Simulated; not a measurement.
## Ge (Fd-3m, 2 atoms in the cell): energy less the reference against strain, fitted and tested on a withheld row

System: Ge (Fd-3m, 2 atoms in the cell), 2 Ge in the cell. From the study “Ge (Fd-3m, 2 atoms in the cell): modes against uniaxial strain along [001]”.

Method: DFT LDA, scalar-relativistic, plane waves, PAW; PAW set soft_1. Settings shared by all rows: cutoff 420 eV, Gaussian occupations. At strain (%) -4, 3 and 4 the gap on the mesh is under 0.05 eV, where mesh and smearing no longer suit, so these members are left out. The PAW files were made for PBE; the program adapts parts of them to the functional of the run, but their partial waves stay those of PBE, an approximation that was not tested in this session. Only the zone centre was solved, so an instability at another wavevector cannot show here. The k mesh is shifted off Γ, so the gap on the mesh misses a band edge that lies there.

Stress is positive in compression; energies are extrapolated to zero smearing, and E0 is that at rest; members with a gap under 0.05 eV are left out; the edges not held and the atoms are relaxed in each cell; all runs use 12×12×12 k points and Gaussian smearing of 0.015 eV.

Computed values, one withheld:

```tsv
strain (%)	energy less the reference (meV/atom)
-3	5.941
-2	2.656
-1	?
0	0.000
1	0.672
2	2.691
```

**Question.** Fit the rows given and predict the energy less the reference at strain = -1 %.

**Law.** Counted from rest, the energy starts with the square of the strain, and a cubic term holds the first anharmonic part. In symbols, E = c2 x² + c3 x³, x in %, with energy less the reference in meV/atom.

**Fit.** Least squares on 4 rows gives c2 = 0.66795 and c3 = 0.0025517.

```tsv
strain (%)	computed	fit	computed − fit
-3	5.941	5.9427	-0.0017
-2	2.656	2.6514	0.0046
1	0.672	0.6705	0.0015
2	2.691	2.6922	-0.0012
```

The cubic term is positive, so stretching costs more than compression of the same size.

**Prediction.** At strain = -1 % the law predicts 0.6654 meV/atom. The computed value is 0.667 meV/atom, 0.0016 above the prediction. The row lies between fitted rows, so this is an interpolation. The miss is smaller than the rms residual of the fit, 0.0026.

Measured cost of this study's runs, whether or not they are used above (LDA, Ge, 2 atoms, cutoff 420 eV), all on 4 threads of Intel Xeon 6975P-C (Granite Rapids), shared host:

| run | k-mesh | runs | wall time |
| --- | --- | --- | --- |
| cell relaxation | 14×14×14 | 1 | 3.9 s |
| cell relaxation | 12×12×12 | 6 | 4.7 to 14 s each |
| DFPT phonons | 12×12×12 | 6 | 13 to 30 s each |

[Logs are printed without paths, hosts, clocks, repeated set-up lines and the standing remarks that a program may print on its own settings, such as how far it seeks lower states.]

[Hosts, paths, dates, database ids (printed as entryN), source tags and the programs' standing remarks are cut or masked in the printed files.]
